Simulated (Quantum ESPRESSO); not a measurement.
# Magnetic state of ZrMnP from several starts

Wanted: the moments of ZrMnP and the energy of each order that was tried.

Calculated with Quantum ESPRESSO 7.5; PBEsol; plane waves with GBRV 1.5 PBEsol potentials, no spin-orbit coupling.

## Step 1: Starting point

Symmetry: Pnma, No. 62, orthorhombic system. The conventional cell has a = 6.448 Å, b = 3.631 Å, c = 7.588 Å, α = 90.00°, β = 90.00°, γ = 90.00°. Nearest to Zr lie 5 P at 2.67 to 2.75 Å and 5 Mn at 2.91 to 2.99 Å. Mn has 4 P at 2.40 to 2.51 Å and 2 Mn at 2.67 Å and 5 Zr at 2.91 to 2.99 Å nearest. Nearest to P lie 4 Mn at 2.40 to 2.51 Å and 5 Zr at 2.67 to 2.75 Å. Farther neighbours are not listed.

The cell comes from Materials Project 2023-11-01, a database of computed structures, and need not be the stable phase.

## Step 2: Run 1, typed as ferro ++++

The signs are those of the starting moments on the seeded atoms, the atoms that are given a moment.

pw.in

```
&CONTROL
  calculation = 'scf'
  prefix = 'pwscf'
  outdir = './tmp'
  pseudo_dir = './pseudo'
  disk_io = 'nowf'
/
&SYSTEM
  ibrav = 0
  nat = 12
  ntyp = 3
  ecutwfc = 40
  ecutrho = 280
  nbnd = 88
  occupations = 'smearing'
  smearing = 'fd'
  degauss = 0.00734986
  nspin = 2
  starting_magnetization(1) = 0
  starting_magnetization(2) = 0.2333
  starting_magnetization(3) = 0
/
&ELECTRONS
  conv_thr = 2.4d-08
  electron_maxstep = 150
  mixing_beta = 0.3
/
ATOMIC_SPECIES
Zr     91.2240 zr_pbesol_v1.uspp.F.UPF
Mn     54.9380 mn_pbesol_v1.5.uspp.F.UPF
P      30.9738 p_pbesol_v1.5.uspp.F.UPF
CELL_PARAMETERS angstrom
   6.4484385102    0.0000000000    0.0000000000
   0.0000000000    3.6314312100    0.0000000000
   0.0000000000    0.0000000000    7.5877317903
ATOMIC_POSITIONS crystal
Zr      0.0329961200    0.2500000000    0.3238858900
Zr      0.5329961200    0.2500000000    0.1761141100
Zr      0.4670038800    0.7500000000    0.8238858900
Zr      0.9670038800    0.7500000000    0.6761141100
Mn      0.8652108400    0.7500000000    0.0599014500
Mn      0.6347891600    0.2500000000    0.5599014500
Mn      0.3652108400    0.7500000000    0.4400985500
Mn      0.1347891600    0.2500000000    0.9400985500
P       0.7651463200    0.2500000000    0.8722521600
P       0.2651463100    0.2500000000    0.6277478400
P       0.2348536800    0.7500000000    0.1277478400
P       0.7348536800    0.7500000000    0.3722521600
K_POINTS automatic
4 8 4 0 0 0
```

Started as:

```sh
OMP_NUM_THREADS=1 mpirun -n 4 pw.x -nk 4 -in pw.in > pw.out
```

The log of the run:

```text
Program PWSCF v.7.5 starts

     Message from routine setup:
     using ibrav=0 with symmetry is DISCOURAGED, use correct ibrav instead

     K-points division:     npool     =       4
     Subspace diagonalization in iterative solution of the eigenvalue problem:

     G-vector sticks info
     --------------------
     sticks:   dense  smooth     PW     G-vecs:    dense   smooth      PW
     Sum        1865    1063    317                94913    40947    6639

     Using Slab Decomposition

     bravais-lattice index     =            0
     lattice parameter (alat)  =      12.1858  a.u.
     unit-cell volume          =    1199.0601 (a.u.)^3
     number of atoms/cell      =           12
     number of atomic types    =            3
     number of electrons       =       128.00
     number of Kohn-Sham states=           88
     kinetic-energy cutoff     =      40.0000  Ry
     charge density cutoff     =     280.0000  Ry
     scf convergence threshold =      2.4E-08
     mixing beta               =       0.3000
     number of iterations used =            8  plain     mixing
     Exchange-correlation= SLA  PW   PSX  PSC
                           (   1   4  10   8   0   0   0)

     celldm(1)=  12.185783  celldm(2)=   0.000000  celldm(3)=   0.000000
     celldm(4)=   0.000000  celldm(5)=   0.000000  celldm(6)=   0.000000

     crystal axes: (cart. coord. in units of alat)
               a(1) = (   1.000000   0.000000   0.000000 )
               a(2) = (   0.000000   0.563149   0.000000 )
               a(3) = (   0.000000   0.000000   1.176677 )

     reciprocal axes: (cart. coord. in units 2 pi/alat)
               b(1) = (  1.000000  0.000000  0.000000 )
               b(2) = (  0.000000  1.775729  0.000000 )
               b(3) = (  0.000000  0.000000  0.849851 )

     PseudoPot. # 1 for Zr read from file:
     zr_pbesol_v1.uspp.F.UPF
     Pseudo is Ultrasoft + core correction, Zval = 12.0
     Generated by new atomic code, or converted to UPF format
     Using radial grid of  887 points,  6 beta functions with:
                l(1) =   0
                l(2) =   0
                l(3) =   1
                l(4) =   1
                l(5) =   2
                l(6) =   2
     Q(r) pseudized with  6 coefficients,  rinner =    1.200   1.200   1.200
                                                       1.200   1.200

     PseudoPot. # 2 for Mn read from file:
     mn_pbesol_v1.5.uspp.F.UPF
     Pseudo is Ultrasoft + core correction, Zval = 15.0
     Generated by new atomic code, or converted to UPF format
     Using radial grid of  859 points,  6 beta functions with:
                l(1) =   0
                l(2) =   0
                l(3) =   1
                l(4) =   1
                l(5) =   2
                l(6) =   2
     Q(r) pseudized with  8 coefficients,  rinner =    0.950   0.950   0.950
                                                       0.950   0.950

     PseudoPot. # 3 for P  read from file:
     p_pbesol_v1.5.uspp.F.UPF
     Pseudo is Ultrasoft + core correction, Zval =  5.0
     Generated by new atomic code, or converted to UPF format
     Using radial grid of  903 points,  6 beta functions with:
                l(1) =   0
                l(2) =   0
                l(3) =   1
                l(4) =   1
                l(5) =   2
                l(6) =   2
     Q(r) pseudized with  8 coefficients,  rinner =    1.300   1.300   1.300
                                                       1.300   1.300

     atomic species   valence    mass     pseudopotential
     Zr               12.00    91.22400     Zr( 1.00)
     Mn               15.00    54.93800     Mn( 1.00)
     P                 5.00    30.97380     P ( 1.00)

     Starting magnetic structure
     atomic species   magnetization
     Zr              0.000
     Mn              0.233
     P               0.000

      8 Sym. Ops., with inversion, found ( 6 have fractional translation)

   Cartesian axes

     site n.     atom                  positions (alat units)
         1        Zr     tau(   1) = (   0.0329961   0.1407872   0.3811092  )
         2        Zr     tau(   2) = (   0.5329961   0.1407872   0.2072295  )
         3        Zr     tau(   3) = (   0.4670039   0.4223617   0.9694479  )
         4        Zr     tau(   4) = (   0.9670039   0.4223617   0.7955682  )
         5        Mn     tau(   5) = (   0.8652108   0.4223617   0.0704847  )
         6        Mn     tau(   6) = (   0.6347892   0.1407872   0.6588234  )
         7        Mn     tau(   7) = (   0.3652108   0.4223617   0.5178540  )
         8        Mn     tau(   8) = (   0.1347892   0.1407872   1.1061927  )
         9        P      tau(   9) = (   0.7651463   0.1407872   1.0263594  )
        10        P      tau(  10) = (   0.2651463   0.1407872   0.7386567  )
        11        P      tau(  11) = (   0.2348537   0.4223617   0.1503180  )
        12        P      tau(  12) = (   0.7348537   0.4223617   0.4380207  )

     number of k points=    45  Fermi-Dirac smearing, width (Ry)=  0.0073
                       cart. coord. in units 2pi/alat
        k(    1) = (   0.0000000   0.0000000   0.0000000), wk =   0.0078125
        k(    2) = (   0.0000000   0.0000000   0.2124627), wk =   0.0156250
        k(    3) = (   0.0000000   0.0000000  -0.4249253), wk =   0.0078125
        k(    4) = (   0.0000000   0.2219662   0.0000000), wk =   0.0156250
        k(    5) = (   0.0000000   0.2219662   0.2124627), wk =   0.0312500
        [... 40 further k-points ...]

     Dense  grid:    94913 G-vectors     FFT dimensions: (  72,  40,  80)

     Smooth grid:    40947 G-vectors     FFT dimensions: (  50,  30,  60)

     Check: negative core charge=   -0.000029
     Generating pointlists ...
     new r_m :   0.1708 (alat units)  2.0811 (a.u.) for type    1
     new r_m :   0.1533 (alat units)  1.8677 (a.u.) for type    2
     new r_m :   0.1533 (alat units)  1.8677 (a.u.) for type    3

     Initial potential from superposition of free atoms

     starting charge     125.9912, renormalised to     128.0000

     negative rho (up, down):  1.218E-01 1.221E-01
     Starting wfcs are  120 randomized atomic wfcs

     Self-consistent Calculation

     iteration #  1     ecut=    40.00 Ry     beta= 0.30
     Davidson diagonalization with overlap
     ethr =  1.00E-02,  avg # of iterations =  2.1

     negative rho (up, down):  1.213E-01 1.212E-01

     total energy              =   -1303.06592615 Ry
     estimated scf accuracy    <       2.65965987 Ry

     total magnetization       =     8.35 Bohr mag/cell
     absolute magnetization    =    10.29 Bohr mag/cell

     iteration #  2     ecut=    40.00 Ry     beta= 0.30
     Davidson diagonalization with overlap
     ethr =  2.08E-03,  avg # of iterations =  2.5

     negative rho (up, down):  1.217E-01 1.215E-01

     total energy              =   -1303.05132399 Ry
     estimated scf accuracy    <       6.74394916 Ry

     total magnetization       =     7.70 Bohr mag/cell
     absolute magnetization    =     9.22 Bohr mag/cell

     iteration #  3     ecut=    40.00 Ry     beta= 0.30
     Davidson diagonalization with overlap
     ethr =  2.08E-03,  avg # of iterations =  1.4

     negative rho (up, down):  1.223E-01 1.217E-01

     total energy              =   -1303.69584659 Ry
     estimated scf accuracy    <       0.28930585 Ry

     total magnetization       =     8.45 Bohr mag/cell
     absolute magnetization    =    10.62 Bohr mag/cell

     [... further iterations left out ...]

     iteration # 11     ecut=    40.00 Ry     beta= 0.30
     Davidson diagonalization with overlap
     ethr =  3.12E-08,  avg # of iterations =  1.7

     negative rho (up, down):  1.233E-01 1.224E-01

     total energy              =   -1303.74815375 Ry
     estimated scf accuracy    <       0.00000525 Ry

     total magnetization       =     7.78 Bohr mag/cell
     absolute magnetization    =     9.42 Bohr mag/cell

     iteration # 12     ecut=    40.00 Ry     beta= 0.30
     Davidson diagonalization with overlap
     ethr =  4.10E-09,  avg # of iterations =  3.9

     negative rho (up, down):  1.233E-01 1.224E-01

     total energy              =   -1303.74815790 Ry
     estimated scf accuracy    <       0.00000025 Ry

     total magnetization       =     7.78 Bohr mag/cell
     absolute magnetization    =     9.39 Bohr mag/cell

     iteration # 13     ecut=    40.00 Ry     beta= 0.30
     Davidson diagonalization with overlap
     ethr =  1.96E-10,  avg # of iterations =  3.8

     negative rho (up, down):  1.233E-01 1.224E-01

     total energy              =   -1303.74815813 Ry
     estimated scf accuracy    <       0.00000026 Ry

     total magnetization       =     7.78 Bohr mag/cell
     absolute magnetization    =     9.39 Bohr mag/cell

     iteration # 14     ecut=    40.00 Ry     beta= 0.30
     Davidson diagonalization with overlap
     ethr =  1.96E-10,  avg # of iterations =  3.0

     negative rho (up, down):  1.233E-01 1.224E-01

     Magnetic moment per site  (integrated on atomic sphere of radius R)
     atom   1 (R=0.171)  charge=  9.2570  magn= -0.0793
     atom   2 (R=0.171)  charge=  9.2570  magn= -0.0793
     atom   3 (R=0.171)  charge=  9.2570  magn= -0.0793
     atom   4 (R=0.171)  charge=  9.2570  magn= -0.0793
     atom   5 (R=0.153)  charge= 13.1325  magn=  1.9866
     atom   6 (R=0.153)  charge= 13.1325  magn=  1.9866
     atom   7 (R=0.153)  charge= 13.1325  magn=  1.9866
     atom   8 (R=0.153)  charge= 13.1325  magn=  1.9866
     atom   9 (R=0.153)  charge=  3.0342  magn= -0.0196
     atom  10 (R=0.153)  charge=  3.0342  magn= -0.0196
     atom  11 (R=0.153)  charge=  3.0342  magn= -0.0196
     atom  12 (R=0.153)  charge=  3.0342  magn= -0.0196

     End of self-consistent calculation

     [... lines left out ...]
     the Fermi energy is    16.0451 ev

!    total energy              =   -1303.74815837 Ry
     estimated scf accuracy    <          9.1E-09 Ry
     smearing contrib. (-TS)   =      -0.01261059 Ry
     internal energy E=F+TS    =   -1303.73554778 Ry

     The total energy is F=E-TS. E is the sum of the following terms:
     one-electron contribution =    -517.05364284 Ry
     hartree contribution      =     325.85591305 Ry
     xc contribution           =    -200.55644297 Ry
     ewald contribution        =    -911.98137502 Ry

     total magnetization       =     7.78 Bohr mag/cell
     absolute magnetization    =     9.39 Bohr mag/cell

     convergence has been achieved in  14 iterations

=------------------------------------------------------------------------------=
   JOB DONE.
=------------------------------------------------------------------------------=
```

It took 2.4 min on 4 MPI ranks of AMD EPYC 9R45, shared host; peak memory 1.3 GiB.

Spin moment in the atom's sphere by atom:

| atom | spin moment in the atom's sphere (μB) |
| --- | --- |
| Zr1 | -0.08 |
| Zr2 | -0.08 |
| Zr3 | -0.08 |
| Zr4 | -0.08 |
| Mn5 | 1.99 |
| Mn6 | 1.99 |
| Mn7 | 1.99 |
| Mn8 | 1.99 |
| P9 | -0.02 |
| P10 | -0.02 |
| P11 | -0.02 |
| P12 | -0.02 |

This step gave:

```
smearing term TS       : 0.1716 eV
magnetization          : 7.778 μB
absolute magnetization : 9.386 μB
final state            : ferromagnetic
```

Spin density in the ac plane at fractional y = 0.250, with atoms of Zr and Mn and P within 0.2 Å of it.

Ten even steps from '0' (0.0 e/Å³) to '9' (3.0 e/Å³), each cell a mean:
```
059710000000000000
049710000000000000
012200000000000000
000000000000000000
000000000000000000
000000000000000000
000000000000000000
000000000013200000
000000000059710000
000000000049710000
000000000013100000
000000000000000000
000000000000000000
000000000000000000
000000000000000000
000000000000000000
000000000000000000
000000000000000000
000000000000000000
000000000000000000
013100000000000000
```
Columns run along a (6.4 Å), rows up along c (7.6 Å). Atoms in or near the plane, at fractional coordinates: Zr at (0.03, 0.32), Zr at (0.53, 0.18), Mn at (0.63, 0.56), Mn at (0.13, 0.94), P at (0.77, 0.87), P at (0.27, 0.63).

Valence density in the ac plane at fractional y = 0.250, with atoms of Zr and Mn and P within 0.2 Å of it. It is the smooth field of the valence electrons, not physical close to the nuclei.

Ten steps, logarithmic in the rise over the least value, from '_' (0 e/Å³) to '@' (16 e/Å³), each cell a mean:
```
==@@@@@@++..________..::::--::::::..
==%%@@@@++..________..::--::::::::::
::**%%##--..________..::::--==::::::
..::--::....________..::--::::--::..
__....::::::..______....::----::....
__....::----::....__....::::::..____
__..::--::::--::....::----::..______
__..::::--==::::::::**%%##--..______
__..::--::::::::::==%%@@@@++..______
__..::::--::::::..==%%@@@@++..______
........::::......::++##**--..______
====::..__________..::--::..____..--
****++::______________....______--++
..++**--__________....________..==**
==++**--______..::----::______..==**
****==::______::++****==::______::++
----::______..==**--++**--______..::
....________..==**::++**--__________
____....______--++****++::__________
..::--::..____..--==--::....________
::++##**--..______........::::......
```
Columns run along a (6.4 Å), rows up along c (7.6 Å). Atoms in or near the plane, at fractional coordinates: Zr at (0.03, 0.32), Zr at (0.53, 0.18), Mn at (0.63, 0.56), Mn at (0.13, 0.94), P at (0.77, 0.87), P at (0.27, 0.63).

(Continued in part 2 of 3.)

[Logs and program files are shortened in this print: banners, set-up blocks, solver, clock and traceback lines can be left out without a mark of their own.]

[Logs are printed without paths, hosts, clocks, repeated set-up lines and the standing remarks that a program may print on its own settings, such as how far it seeks lower states.]

[Hosts, paths, dates, database ids (printed as entryN), source tags and the programs' standing remarks are cut or masked in the printed files.]

[Where a cell is said to come from a database of computed structures, the database is the Materials Project.]
